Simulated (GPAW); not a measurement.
# MnO2: anisotropy with GPAW

Wanted: anisotropy for MnO2, with the cost of each step.

Method: LDA; plane waves with GPAW's PAW setups, scalar-relativistic, in GPAW 26.7.0.

## (1) The starting structure

It takes space group P-3m1 (No. 164, trigonal). The conventional cell has a = 2.857 Å, b = 2.857 Å, c = 4.601 Å, α = 90.00°, β = 90.00°, γ = 120.00°. Nearest to Mn lie 6 O at 1.90 Å. Nearest to O lie 3 Mn at 1.90 Å. Farther neighbours and most contacts between anions are not listed.

The cell comes from a database of computed structures and need not be the stable phase.

The settings of this session are not all sound (see the inputs), so it shows what such settings give, not the properties of the crystal.

## (2) Self-consistent state

All later steps read the density of this run.

order1.py reads:

```python
import json
import numpy as np
from ase import Atoms
from ase.parallel import paropen, parprint
from gpaw import GPAW

atoms = Atoms(['Mn', 'O', 'O'],
    cell=[[2.85657818, 0.0, 0.0],
         [-1.42828909, 2.47386927, 0.0],
         [0.0, 0.0, 4.60137406]],
    scaled_positions=[[0.0, 0.0, 0.5],
         [0.66666667, 0.33333333, 0.29370743],
         [0.33333333, 0.66666667, 0.70629257]],
    pbc=True,
    magmoms=[4.5, 0.0, 0.0])
atoms.calc = GPAW(mode={'name': 'pw', 'ecut': 350.0},
    xc='LDA',
    kpts={'size': (8, 8, 8), 'gamma': True},
    occupations={'name': 'fermi-dirac', 'width': 0.15},
    convergence={'density': 0.0001, 'energy': 1e-05},
    maxiter=200,
    symmetry={'tolerance': 1e-4},
    txt='order1.txt')
e = atoms.get_potential_energy(force_consistent=True)
res = {'free_energy': e, 'energy_sigma0': atoms.get_potential_energy(), 'fermi_energy': atoms.calc.get_fermi_level()}
res['moments'] = atoms.get_magnetic_moments().tolist()
res['total'] = atoms.get_magnetic_moment()
parprint('site moments (muB):', np.round(res['moments'], 3))
parprint(f"total moment: {res['total']:.3f} muB")
parprint(f'free energy: {e:.6f} eV')
atoms.calc.write('order1.gpw')
with paropen('results.json', 'w') as f:
    json.dump(res, f)
```

Launch:

```console
$ OMP_NUM_THREADS=1 mpirun -n 2 gpaw python order1.py > order1.log
```

The program printed:

```text
site moments (muB): [2.743 0.039 0.039]
total moment: 2.953 muB
free energy: -19.924011 eV

--- order1.txt ---
Input parameters:
  mode=PW(ecut=350.0),
  convergence={'density': 0.0001, 'energy': 1e-05},
  kpts=MonkhorstPack(size=(8, 8, 8), gamma=True),
  maxiter=200,
  occupations=Occupations(name='fermi-dirac', width=0.15),
  symmetry=Symmetry(tolerance=0.0001),
  xc=XC(name='LDA')

Diagonalizing LCAO Hamiltonian
Converting LCAO to pw mode

        O

       Mn
           O

Atoms  # Å, Bohr magnetons
|   | symbol |         x |        y |        z |    initial magnetic moments |
|---|--------|-----------|----------|----------|-----------------------------|
| 0 |     Mn |  0.000000 | 0.000000 | 2.300687 | ( 0.0000,  0.0000,  4.5000) |
| 1 |      O |  1.428289 | 0.824623 | 1.351458 | ( 0.0000,  0.0000,  0.0000) |
| 2 |      O | -0.000000 | 1.649246 | 3.249916 | ( 0.0000,  0.0000,  0.0000) |

Unit cell  # Å
| periodic |         x |        y |        z |  lengths |     angles |
|----------|-----------|----------|----------|----------|------------|
|      yes |  2.856578 | 0.000000 | 0.000000 | 2.856578 |  90.000000 |
|      yes | -1.428289 | 2.473869 | 0.000000 | 2.856578 |  90.000000 |
|      yes |  0.000000 | 0.000000 | 4.601374 | 4.601374 | 120.000000 |

Number of symmetries: 12

BZ-sampling:
  Number of BZ points: 512
  Number of IBZ points: 65

  Monkhorst-Pack size: [8, 8, 8]
  Monkhorst-Pack shift: [0.0625, 0.0625, 0.0625]

Plane wave coefficients: 513
Cutoff: 350.0 eV

Spin-components: 2 (collinear spins)
Bands:           21
Projectors:      16
Spin-degeneracy: 1
Datatype:        complex128

Parallelization:
  kpt:    2
  domain: 1
  band:   1

Density:
  Valence electrons: 27.0
  Components: 2
  Grid points: [14 14 20]
  Charge: 0.0  # |e|

Potential:
  Grid points: [14 14 20]

[... setups left out ...]
Reference energy: -35511.288111  # eV

eigensolver:
  PPCG
  Converge bands: occupied
  niter=2

density mixing:
  MSR1-Mixer
  Pratt-step length: 0.05
  Maximum mixing coefficient: 0.75
  Old densities: 10
  SVD Regularization: 0.005
  Good broyden scale: 1.0
  Trust region scale: 1.0
  Backstep threshold: 4.0
  History deletion threshold: 6.0
  Fourier metric: weight=20.0, sigma=0.015

occupation numbers:
  Fermi-Dirac:
    width: 0.1500  # eV

poisson solver:
  ecut: 2800.0  # eV

xc functional:
  name: None

convergence criteria:
- Maximum integral of absolute [dens]ity change: 0.0001 electrons / valence electron
- Maximum [total energy] change in last 3 cyles: 1e-05 eV / valence electron
- Maximum integral of absolute [eigenst]ate change: 4e-08 eV^2 / valence electron
maximum number of iterations: 200

SCF iterations
|iter     |      energy | eigst |  dens |  magmom |
|---------|-------------|-------|-------|---------|
|iter:   1|       0s |  -20.877942 | +0.02 |       |  +4.5021|
|iter:   2|       1s |  -20.352872 | -1.99 | -0.83 |  +4.4269|
|iter:   3|       2s |  -19.818684 | -1.62 | -0.89 |  +3.8494|
|iter:   4|       3s |  -19.931495 | -2.36 | -1.20 |  +3.4134|
|iter:   5|       4s |  -19.906727 | -2.48 | -1.39 |  +3.0038|
|iter:   6|       5s |  -19.909774 | -3.50 | -1.91 |  +2.9483|
|iter:   7|       6s |  -19.909951 | -4.66 | -2.33 |  +2.9465|
|iter:   8|       7s |  -19.909933c| -5.36 | -3.06 |  +2.9506|
|iter:   9|       8s |  -19.909939c| -6.40 | -3.58 |  +2.9528|
|iter:  10|       9s |  -19.909946c| -7.53c| -4.02c|  +2.9533|

Converged in 10 steps
Energy contributions relative to reference atoms: (reference = -35511.288111)

Energy contributions:
  Kinetic:         -14.422003
  Coulomb:          17.111636
  Zero:             -0.276226
  External:          0.000000
  Xc:              -22.309287
  Entropy:          -0.028130
  Spinorbit:         0.000000
  ----------------------------
  Free energy:     -19.924011
  Extrapolated:    -19.909946

dipole moment: (-3.331624, -5.770543, 0.000001)  # |e|*Ang

Total magnetic moment: (0.000000, 0.000000, 2.953317)

Local magnetic moments
|        x |        y |        z |
|----------|----------|----------|
| 0.000000 | 0.000000 | 2.742745 |  # Mn   0
| 0.000000 | 0.000000 | 0.039238 |  # O    1
| 0.000000 | 0.000000 | 0.039238 |  # O    2

Fermi level: 4.261
Eigenvalues  # (at kpt = [0.000, 0.000, 0.000])
| band index |      eig [eV] | occ [0-1] |      eig [eV] | occ [0-1] |
|------------|---------------|-----------|---------------|-----------|
|          0 |       -76.827 |     1.000 |       -73.811 |     1.000 |
|        ... |               |           |               |           |
|          6 |        -2.645 |     1.000 |        -1.924 |     1.000 |
|          7 |        -2.271 |     1.000 |        -1.366 |     1.000 |
|          8 |        -2.271 |     1.000 |        -1.366 |     1.000 |
|          9 |         1.683 |     1.000 |         2.358 |     1.000 |
|         10 |         1.690 |     1.000 |         2.358 |     1.000 |
|         11 |         2.225 |     1.000 |         2.866 |     1.000 |
|         12 |         2.225 |     1.000 |         4.453 |     0.217 |
|         13 |         2.688 |     1.000 |         4.454 |     0.216 |
|         14 |         3.663 |     0.982 |         6.085 |     0.000 |
|         15 |         6.715 |     0.000 |         8.164 |     0.000 |
|         16 |         6.715 |     0.000 |         8.164 |     0.000 |
|         17 |        10.345 |     0.000 |        10.668 |     0.000 |
|         18 |        13.775 |     0.000 |        14.232 |     0.000 |
|         19 |        18.315 |     0.000 |        18.646 |     0.000 |
|         20 |        23.068 |     0.000 |        23.676 |     0.000 |

Gap: 0.372 eV
Transition (v -> c):
  (s=0, k=12, n=14, [0.12, 0.00, 0.50]) -> (s=1, k=4, n=12, [0.00, 0.00, 0.50])
Direct/indirect transitions are different
Direct gap: 0.432 eV
Transition at: (s=0->1, k=4, n=14, [0.00, 0.00, 0.50])
```

Run time: 12 s. Hardware: 2 MPI ranks of Arm Neoverse V2, shared host; peak memory 0.33 GiB.

Spin moment in the augmentation sphere by atom:

| atom | spin moment in the augmentation sphere (μB) |
| --- | --- |
| Mn1 | 2.74 |
| O2 | 0.04 |
| O3 | 0.04 |

Read from the output:

* magnetization: 2.953 μB
* final state: ferromagnetic

After 10 cycles the largest moment stands at 2.74 μB.

## (3) States for the response

The steps that follow sum over empty states, which the ground-state run does not converge; 27 states a spin are converged here at the frozen density and written with their wave functions.

It starts from the saved density of the lowest of the states tried.

nscf.py reads:

```python
from gpaw import GPAW

calc = GPAW('order1.gpw').fixed_density(
    kpts={'size': (10, 10, 10), 'gamma': True},
    nbands=31,
    convergence={'bands': 27, 'eigenstates': 1e-9},
    eigensolver='ppcg',
    parallel={'domain': 1},
    txt='nscf.txt')
calc.write('nscf.gpw', mode='all')
```

Launch:

```console
$ OMP_NUM_THREADS=1 mpirun -n 2 gpaw python nscf.py > nscf.log
```

The program printed:

```text
Input parameters:
  mode=PW(ecut=350.0),
  convergence={'bands': 27, 'eigenstates': 1e-09},
  eigensolver=PPCG(niter=2, min_niter=1, max_buffer_mem=209715200, blocksize=None, rr_modulo=5, include_cg=True, promote_inner_dtype=False, tolerances=None),
  gpts=array([14, 14, 20]),
  kpts=MonkhorstPack(size=(10, 10, 10), gamma=True),
  maxiter=200,
  nbands=31,
  occupations=Occupations(name='fermi-dirac', width=0.15),
  parallel={'domain': 1},
  symmetry=Symmetry(tolerance=0.0001),
  xc=XC(name='LDA')
```

The job ended after 25 s (2 MPI ranks; peak memory 0.4 GiB).

## (4) Magnetocrystalline anisotropy

Spin–orbit coupling is added in the basis of the saved states for each direction of the moments. The change in the band energy is the anisotropy energy, with no new self-consistent run.

anisotropy.py reads:

```python
import json
import numpy as np
from ase.parallel import paropen, parprint
from gpaw import GPAW
from gpaw.spinorbit import soc_eigenstates

calc = GPAW('nscf.gpw')
angles = [[0.0, 0.0], [90.0, 0.0], [90.0, 30.0], [15.0, 0.0], [30.0, 0.0], [45.0, 0.0], [60.0, 0.0], [75.0, 0.0]]  # theta, phi in degrees
res = {'rows': []}
for scale in [1.0]:
    e0 = None
    for theta, phi in angles:
        soc = soc_eigenstates(calc, n2=27, scale=scale, theta=theta, phi=phi)
        e = soc.calculate_band_energy()
        e0 = e if e0 is None else e0
        orbital = soc.get_orbital_magnetic_moments()
        res['rows'].append([scale, theta, phi, 1000 * (e - e0), orbital.tolist()])
        parprint(f'scale {scale} theta {theta:6.1f} phi {phi:6.1f}  dE = {1000 * (e - e0):9.4f} meV  |L| =', np.round(np.linalg.norm(orbital, axis=1), 4))
with paropen('results.json', 'w') as f:
    json.dump(res, f)
```

Launch:

```console
$ OMP_NUM_THREADS=1 mpirun -n 2 gpaw python anisotropy.py > anisotropy.log
```

The program printed:

```text
scale 1.0 theta    0.0 phi    0.0  dE =    0.0000 meV  |L| = [0.0122 0.0036 0.0036]
scale 1.0 theta   90.0 phi    0.0  dE =    0.4960 meV  |L| = [0.0093 0.0037 0.0037]
scale 1.0 theta   90.0 phi   30.0  dE =    0.4960 meV  |L| = [0.0093 0.0037 0.0037]
scale 1.0 theta   15.0 phi    0.0  dE =    0.0332 meV  |L| = [0.012  0.0036 0.0036]
scale 1.0 theta   30.0 phi    0.0  dE =    0.1240 meV  |L| = [0.0115 0.0036 0.0036]
scale 1.0 theta   45.0 phi    0.0  dE =    0.2480 meV  |L| = [0.0108 0.0037 0.0037]
scale 1.0 theta   60.0 phi    0.0  dE =    0.3720 meV  |L| = [0.0101 0.0037 0.0037]
scale 1.0 theta   75.0 phi    0.0  dE =    0.4628 meV  |L| = [0.0095 0.0037 0.0037]
```

The job ended after 16 s (2 MPI ranks; peak memory 0.63 GiB; 31 s of CPU time).

Directions, in the order of the table (indices of the conventional cell): [001]; [100]; [210]; 0.17 of the way from [001] to [100]; 0.33 of the way from [001] to [100]; 0.50 of the way from [001] to [100]; 0.67 of the way from [001] to [100]; 0.83 of the way from [001] to [100].

Theta from the Cartesian z axis, phi from x; spin up lies along the direction. Anisotropy, by row:

| spin-orbit scale | theta (degrees) | phi (degrees) | band energy less the first direction's (meV a cell) | orbital moment of atom 1 along the direction (μB) | sum of orbital moments along the direction (μB a cell) |
| --- | --- | --- | --- | --- | --- |
| 1 | 0 | 0 | 0 | -0.01219 | -0.004896 |
| 1 | 90 | 0 | 0.496 | -0.009286 | -0.00197 |
| 1 | 90 | 30 | 0.496 | -0.009286 | -0.00197 |
| 1 | 15 | 0 | 0.03322 | -0.01199 | -0.004699 |
| 1 | 30 | 0 | 0.124 | -0.01146 | -0.004162 |
| 1 | 45 | 0 | 0.248 | -0.01073 | -0.00343 |
| 1 | 60 | 0 | 0.372 | -0.01001 | -0.0027 |
| 1 | 75 | 0 | 0.4628 | -0.009479 | -0.002166 |

## (5) Results

```
state                              : ferromagnetic
largest site moment                : 2.74 μB
spread of the directions' energies : 0.496 meV a cell
easiest direction tried            : [001]
```

About the ferromagnetic state the directions differ by 0.496 meV a cell, with [001] easiest. The anisotropy comes from the force theorem at a frozen potential; it needs a check on a finer mesh, and shape anisotropy is not in it.

[Logs and program files are shortened in this print: banners, set-up blocks, solver, clock and traceback lines can be left out without a mark of their own.]

[Logs are printed without paths, hosts, clocks, repeated set-up lines and the standing remarks that a program may print on its own settings, such as how far it seeks lower states.]

[Hosts, paths, dates, database ids (printed as entryN), source tags and the programs' standing remarks are cut or masked in the printed files.]

[Where a cell is said to come from a database of computed structures, the database is the Materials Project.]
